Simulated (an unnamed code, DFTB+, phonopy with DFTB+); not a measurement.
# MoS2 (P-6m2): a ladder of cost for phonons

Wanted: phonons of MoS2 (P-6m2) from tight binding beside DFT, with their cost.

Method: DFT LDA, scalar-relativistic, plane waves, PAW (first level), in the unnamed code.

## 1. Starting point

Symmetry: P-6m2, No. 187, hexagonal system. The conventional cell has a = 3.184 Å, b = 3.184 Å, c = 17.335 Å, α = 90.00°, β = 90.00°, γ = 120.00°. Mo has 6 S at 2.41 Å nearest. Nearest to S lie 3 Mo at 2.41 Å. Farther neighbours and most contacts between anions are not listed.

As a file:

```cif
data_structure
_symmetry_space_group_name_H-M 'P 1'
_symmetry_Int_Tables_number 1
_cell_length_a 3.1841
_cell_length_b 3.1841
_cell_length_c 17.3346
_cell_angle_alpha 90.000
_cell_angle_beta 90.000
_cell_angle_gamma 120.000
_cell_volume 152.20
loop_
_atom_site_label
_atom_site_type_symbol
_atom_site_fract_x
_atom_site_fract_y
_atom_site_fract_z
_atom_site_occupancy
Mo1 Mo 0.00000 0.00000 0.00000 1
S2 S 0.33333 0.66667 0.08949 1
S3 S 0.33333 0.66667 0.91051 1
```

## 2. A first look

A cheap run with smearing and empty bands tells whether the crystal has a gap, which sets the smearing width and the k meshes later on.

Input file input.yaml:

```yaml
crystal:
  lattice:
    - [3.18412608, 0.0, 0.0]
    - [-1.59206304, 2.75753408, 0.0]
    - [0.0, 0.0, 17.33459995]
  atoms:
    - { symbol: Mo, position: [0.0, 0.0, 0.0] }
    - { symbol: S, position: [0.33333333, 0.66666667, 0.08949298] }
    - { symbol: S, position: [0.33333333, 0.66666667, 0.91050702] }
kpoints:
  mp_grid: { grid: [6, 6, 1] }
hamiltonian:
  xc: lda
scf:
  occupations: { method: gaussian, width: 0.1 }
output:
  forces: true
  stress: true
  eigenvalues: true
```

Run with:

```
$ dft run input.yaml --threads 2 --pin off --max-ram 5120MiB --backend cpu --events-out ev --progress --plain --runs-dir out
```

Numbers of over 12 decimals in the logs are rounded to 6 here.

Log:

```text
Engine: dft, x86_64-unknown-linux-gnu
Pseudopotentials: kind: paw
Pseudopotential: Mo, paw, valence charge 14, recommended cutoff 420 eV (normal), Mo.paw
Pseudopotential: S, paw, valence charge 6, recommended cutoff 420 eV (normal), S.paw
Functional definition: SPW92
  exchange = slater_x
  correlation = pw_c
Crystal: 3 atoms, lattice volume = 152.204 Å³
Basis set: ecut = 420 eV, 3021 PW (Γ)
Bands: 17, of which v1, the nominal top of the filled ones, is band 13 counted from 1 (12 counted from 0)
Symmetry: 12 space group operations
Space group: P-6m2 (ITA 187), of the structure as read, at distance tolerance 5.3e-5 Å
k-points: 7 of 36 (time reversal used)
Non-local potential: Mo, projectors of the file, l = 0: 3, l = 1: 2, l = 2: 2, l = 3: 1
Non-local potential: S, projectors of the file, l = 0: 2, l = 1: 2, l = 2: 2
PAW form: soft (Blöchl's): semilocal exchange-correlation on the pseudo side does not see the compensation charge
[...]
E_core_change = 0.779211  (= ΣΔE_core)
  E_smearing   = -0.000000  (= −TS)
  E_closure    = -0.000000  (closes the sum)
  Σ components = -6584.729176   (vs F -6584.729176, Δ=0.00e0)
--- Forces (eV/Å), atoms counted from 1 ---
  atom   1  Mo     0.00000000    -0.00000000     0.00000000
  atom   2  S      0.00000000    -0.00000000    -0.38964036
  atom   3  S     -0.00000000    -0.00000000     0.38964036
  max |Σ_I F_I| component: 1.48e-16 eV/Å
--- Stress (GPa, compression-positive) ---
       -2.412011      -0.000000       0.000000
       -0.000000      -2.412011       0.000000
        0.000000       0.000000      -1.271661
  P = ⅓ Tr σ = -2.0319 GPa (-20.319 kbar)
--- Band table (eV; the first three rows and the last of 7) ---
  k-point 0: bands = [... 9 lower, -2.2160, -2.0268, -2.0268, -0.4510, 2.2771, 2.2771, 2.5686, 2.5686]
  k-point 1: bands = [... 9 lower, -2.7393, -2.5739, -1.5175, -0.7450, 1.8354, 2.0647, 2.1718, 2.8804]
  k-point 2: bands = [... 9 lower, -3.3672, -2.0375, -1.8761, -1.4560, 1.7296, 1.8590, 2.8795, 3.6389]
  k-point 6: bands = [... 9 lower, -4.0012, -3.3390, -2.5580, -0.5240, 1.1307, 2.5793, 3.0811, 4.3773]
[key lines of the parts left out:]
SCF converged after 7 iterations
Free energy (F): -6584.729176 eV
Fermi energy:    0.337670 eV
```

Elapsed: 1.6 s, on 2 threads of Intel Xeon Platinum 8488C (Sapphire Rapids), shared host; peak memory 0.38 GiB.

Worked out from the results:

- pressure: -2.032 GPa
- gap on the k-mesh: 1.582 eV
- volume per atom: 50.73 Å³

A gap of 1.6 eV opens on this mesh, so the crystal is taken as an insulator; the start stands at -2.0 GPa.

## 3. Relaxing the cell and atoms

Harmonic phonons need atoms free of forces, and the cell at zero pressure is wanted, so the reference level first brings cell and atoms to rest.

input.yaml, the sections that differ from step 2:

```yaml
kpoints:
  mp_grid: { grid: [9, 9, 2] }
scf:
  occupations: { method: gaussian, width: 0.02 }
relax:
  adjacent_minimum: "off"
  f_tol: 0.005
  max_steps: 80
  cell: { stress_tol: 0.05 }
# crystal, hamiltonian, output: as in step 2
```

Log:

```text
[...]
Crystal: 3 atoms, lattice volume = 152.204 Å³
Basis set: ecut = 420 eV, 3021 PW (Γ)
Bands: 17, of which v1, the nominal top of the filled ones, is band 13 counted from 1 (12 counted from 0)
Symmetry: 12 space group operations
[...]
k-points: 24 of 162 (time reversal used)
[...]
SCF iter   1: F=—  HF=-6584.730934 eV  |F-HF|=—  |Δ(HF+E_count)|=         —  Δρ=4.85e-3  dr2=3.57e-2  ethr=1.77e-3  ⟨swp⟩=9.9  Hψ=2951  notcnv=0
[...]
SCF iter   7: F=-6584.730619 eV  HF=-6584.730619 eV  |F-HF|=1.92e-9  |Δ(HF+E_count)|=   3.69e-8  Δρ=2.44e-6  dr2=5.87e-9  ethr=3.85e-10  ⟨swp⟩=6.8  Hψ=2049  notcnv=0
SCF 1 converged in 7 iterations: F = -6584.730619 eV  dr2 = 5.87e-9
[...]
relax step   1: F+E_penalty+E_count = -6584.73061938 eV  Δ(F+E_penalty+E_count) = +0.000e0 eV  max|allowed force component| = 3.943e-1 eV/Å  Δτ_max = 0.0000 Å  P = -2.036 GPa  Ω = 152.204 Å³  (7 SCF iters, dr2 threshold 1.00e-7 eV, accepted)
[...]
relax step   2: F+E_penalty+E_count = -6584.76509724 eV  Δ(F+E_penalty+E_count) = -3.448e-2 eV  max|allowed force component| = 1.530e-1 eV/Å  Δτ_max = 0.0210 Å  P = +0.475 GPa  Ω = 143.015 Å³  energy of the carried Pulay correction = +2.706e-4 eV  (7 SCF iters, dr2 threshold 3.00e-7 eV, accepted)
[...]
relax step   4: F+E_penalty+E_count = -6584.77755068 eV  Δ(F+E_penalty+E_count) = -5.550e-5 eV  max|allowed force component| = 2.961e-4 eV/Å  Δτ_max = 0.0011 Å  P = -0.001 GPa  Ω = 146.170 Å³  energy of the carried Pulay correction = +1.758e-4 eV  (6 SCF iters, dr2 threshold 1.07e-8 eV, accepted)
[...]
relax step   5: F+E_penalty+E_count = -6584.77739665 eV  Δ(F+E_penalty+E_count) = +1.540e-4 eV  max|allowed force component| = 2.522e-4 eV/Å  Δτ_max = 0.0000 Å  P = -0.002 GPa  Ω = 146.170 Å³  stress off target by 3.30e-3 GPa  SCF on the basis re-selected at this cell (its energy is not comparable with the rows above)  (5 SCF iters)
basis re-selected at this cell: Δ(F+E_penalty+E_count) = +1.540e-4 eV, ΔP = -0.001 GPa vs the last step (what re-selecting the basis moved, of the pressure what is left beyond the Pulay correction that the steps carried, after the strain that the cell walked since its last selection, with what the two solves' SCF thresholds leave and, on support functions, any second-order correction that the steps lacked; it is no m [...]
SCF converged after 5 iterations
Free energy (F): -6584.777397 eV
[...]
Internal energy: -6584.777397 eV  (E = F + TS)
E sigma→0 (E₀):  -6584.777397 eV
Fermi energy:    0.674446 eV
[...]
--- Forces (eV/Å), atoms counted from 1 ---
  atom   1  Mo     0.00000000    -0.00000000     0.00000000
  atom   2  S      0.00000000    -0.00000000    -0.00025218
  atom   3  S     -0.00000000    -0.00000000     0.00025218
  max |Σ_I F_I| component: 7.40e-17 eV/Å
--- Stress (GPa, compression-positive) ---
       -0.003303       0.000000       0.000000
        0.000000      -0.003303       0.000000
        0.000000       0.000000       0.000140
  P = ⅓ Tr σ = -0.0022 GPa (-0.022 kbar)
--- Band table (eV; the first three rows and the last of 24) ---
  k-point 0: bands = [... 9 lower, -2.1398, -1.7083, -1.7083, -0.3597, 2.7034, 2.7034, 2.9931, 2.9931]
  k-point 1: bands = [... 9 lower, -2.1398, -1.7083, -1.7083, -0.3597, 2.7034, 2.7034, 2.9931, 2.9931]
  k-point 2: bands = [... 9 lower, -2.6835, -2.0066, -1.3152, -0.4365, 2.4685, 2.4860, 2.7745, 3.0299]
  k-point 23: bands = [... 9 lower, -3.7961, -3.2143, -2.4215, -0.2562, 1.6051, 2.7982, 3.5375, 4.9894]
--- Relaxed structure (4 steps of the walk, 4 accepted, 1 SCFs on fresh bases) ---
  F+E_penalty+E_count = -6584.77739665 eV   max|allowed force component| = 2.522e-4 eV/Å   (the final SCF, on the basis selected at the relaxed cell)
  cell:  # Å, volume = 146.1703 Å³
    - [3.119996, 0, 0.0]
    - [-1.559998, 2.701995, 0.0]
    - [0.0, 0.0, 17.338857]
  atoms:
    - { symbol: Mo, position: [3.700743442989877e-17, 3.2895496857430816e-17, -1.3343051707609454e-19] }
    - { symbol: S, position: [0.333333, 0.666667, 0.089557] }
    - { symbol: S, position: [0.333333, 0.666667, 0.910443] }
```

Elapsed: 11 s, on 2 threads; peak memory 0.44 GiB.

Relaxation path:

| step | energy less that of the first step (eV) | largest force component (eV/Å) | pressure (GPa) | volume (Å³) |
| --- | --- | --- | --- | --- |
| 1 | 0.0000 | 0.3943 | -2.04 | 152.20 |
| 2 | -0.0345 | 0.1530 | 0.47 | 143.01 |
| 3 | -0.0469 | 0.0065 | -0.04 | 146.37 |
| 4 | -0.0469 | 0.0003 | 0.00 | 146.17 |
| 5* | -0.0468 | 0.0003 | 0.00 | 146.17 |

Relaxation steps marked * repeat the geometry before them on a plane-wave basis chosen anew for their cell, so energy and pressure can jump there.

The run keeps the 12 symmetry operations that it works with, so distortions that break them were not tested.

| conventional cell, symmetrised | before | after | change |
| --- | --- | --- | --- |
| a (Å) | 3.184 | 3.120 | -2.0 % |
| b (Å) | 3.184 | 3.120 | -2.0 % |

The relaxed structure:

```xyz
3
Lattice="3.1200 0.0000 0.0000 -1.5600 2.7020 0.0000 0.0000 0.0000 17.3389" Properties=species:S:1:pos:R:3
Mo    0.0000    0.0000    0.0000
S     0.0000    1.8013    1.5528
S     0.0000    1.8013   15.7860
```

Numbers from this step:

```yaml
pressure: -0.002156 GPa
gap_on_the_k_mesh: 1.861 eV
volume_per_atom: 48.72 Å³
```

## 4. Tight relaxation

Linear response wants forces and stress near zero, so the relaxation is tightened. Mesh or smearing change with it, which can move the cell a little.

input.yaml, the sections that differ from step 3:

```yaml
crystal:
  lattice:
    - [3.1199955583, 0.0, 0.0]
    - [-1.5599977791, 2.7019954132, 0.0]
    - [0.0, 0.0, 17.3388574199]
  atoms:
    - { symbol: Mo, position: [0.0, 0.0, 0.0] }
    - { symbol: S, position: [0.3333333333, 0.6666666667, 0.0895569628] }
    - { symbol: S, position: [0.3333333333, 0.6666666667, 0.9104430372] }
scf:
  occupations: { method: fixed }
relax:
  adjacent_minimum: "off"
  f_tol: 0.001
  max_steps: 60
  cell: { stress_tol: 0.01 }
# kpoints, hamiltonian, output: as in step 3
```

Log:

```text
[...]
Crystal: 3 atoms, lattice volume = 146.170 Å³
Basis set: ecut = 420 eV, 2829 PW (Γ)
Bands: 17, of which v1, the nominal top of the filled ones, is band 13 counted from 1 (12 counted from 0)
Symmetry: 12 space group operations
[...]
k-points: 24 of 162 (time reversal used)
[...]
SCF iter   1: F=—  HF=-6584.779734 eV  |F-HF|=—  |Δ(HF+E_count)|=         —  Δρ=5.15e-3  dr2=4.50e-2  ethr=1.77e-3  ⟨swp⟩=6.7  Hψ=2278  notcnv=0  defer=44
[...]
SCF iter   7: F=-6584.777397 eV  HF=-6584.777397 eV  |F-HF|=4.37e-9  |Δ(HF+E_count)|=   5.78e-8  Δρ=2.41e-6  dr2=8.44e-9  ethr=3.85e-10  ⟨swp⟩=10.7  Hψ=2760  notcnv=0
SCF 1 converged in 7 iterations: F = -6584.777397 eV  dr2 = 8.44e-9
[...]
relax step   1: F+E_penalty+E_count = -6584.77739665 eV  Δ(F+E_penalty+E_count) = +0.000e0 eV  max|allowed force component| = 2.299e-4 eV/Å  Δτ_max = 0.0000 Å  P = -0.002 GPa  Ω = 146.170 Å³  (7 SCF iters, dr2 threshold 1.00e-7 eV, accepted)
[...]
eigensolver tolerance schedule: the retry pair's looser diagonalisation over-reported the residual by 4086.27 of it (diagonalisation noise at 0.30 of the residual, at the tolerance the schedule requests for it); recorded, not acted on — ethr = c·dr2/N_el stays at c = 1.0e-1
[...]
SCF 2 converged in 6 iterations: F = -6584.777397 eV  dr2 = 3.42e-13
relax step   2: F+E_penalty+E_count = -6584.77739665 eV  Δ(F+E_penalty+E_count) = -5.037e-9 eV  max|allowed force component| = 2.527e-4 eV/Å  Δτ_max = 0.0000 Å  P = -0.002 GPa  Ω = 146.170 Å³  stress off target by 3.31e-3 GPa  SCF on the basis re-selected at this cell (its energy is not comparable with the rows above)  (6 SCF iters)
basis re-selected at this cell: Δ(F+E_penalty+E_count) = -5.037e-9 eV, ΔP = -0.000 GPa vs the last step (what re-selecting the basis moved, of the pressure what is left beyond the Pulay correction that the steps carried, after the strain that the cell walked since its last selection, with what the two solves' SCF thresholds leave and, on support functions, any second-order correction that the steps lacked; it is no m [...]
SCF converged after 6 iterations
Free energy (F): -6584.777397 eV
[...]
Internal energy: -6584.777397 eV  (E = F + TS)
E sigma→0 (E₀):  -6584.777397 eV
Fermi energy:    -0.256197 eV
[...]
--- Forces (eV/Å), atoms counted from 1 ---
  atom   1  Mo     0.00000000    -0.00000000     0.00000000
  atom   2  S      0.00000000     0.00000000    -0.00025266
  atom   3  S      0.00000000     0.00000000     0.00025266
  max |Σ_I F_I| component: 3.24e-17 eV/Å
--- Stress (GPa, compression-positive) ---
       -0.003306       0.000000       0.000000
        0.000000      -0.003306      -0.000000
        0.000000      -0.000000       0.000139
  P = ⅓ Tr σ = -0.0022 GPa (-0.022 kbar)
--- Band table (eV; the first three rows and the last of 24) ---
  k-point 0: bands = [... 9 lower, -2.1398, -1.7083, -1.7083, -0.3597, 2.7034, 2.7034, 2.9931, 2.9931]
  k-point 1: bands = [... 9 lower, -2.1398, -1.7083, -1.7083, -0.3597, 2.7034, 2.7034, 2.9931, 2.9931]
  k-point 2: bands = [... 9 lower, -2.6835, -2.0066, -1.3152, -0.4365, 2.4685, 2.4860, 2.7745, 3.0299]
  k-point 23: bands = [... 9 lower, -3.7961, -3.2143, -2.4215, -0.2562, 1.6051, 2.7982, 3.5375, 4.9894]
--- Relaxed structure (1 steps of the walk, 1 accepted, 1 SCFs on fresh bases) ---
[...]
cell:  # Å, volume = 146.1703 Å³
    - [3.119996, -2.8867491202065647e-11, 0.0]
    - [-1.559998, 2.701995, 0.0]
    - [0.0, 0.0, 17.3388574199]
  atoms:
    - { symbol: Mo, position: [0, -2.878355989888597e-17, 0.0] }
    - { symbol: S, position: [0.333333, 0.666667, 0.089557] }
    - { symbol: S, position: [0.333333, 0.666667, 0.910443] }
```

It took 4.4 s on 2 threads; peak memory 0.43 GiB; 8.5 s of CPU time.

Little changed from the start: no atom moved by 0.005 Å and no cell edge by 0.1 %.

Numbers from this step:

| Property | Result |
| --- | --- |
| pressure | -0.002157 GPa |

The pressure is down to 0.002 GPa, small enough for phonons.

(Part 1 of 4 ends here.)

[Host names and launcher messages were left out of these logs when they were recorded.]

[Logs are printed without paths, hosts, clocks, repeated set-up lines and the standing remarks that a program may print on its own settings, such as how far it seeks lower states.]

[Hosts, paths, dates, database ids (printed as entryN), source tags and the programs' standing remarks are cut or masked in the printed files.]
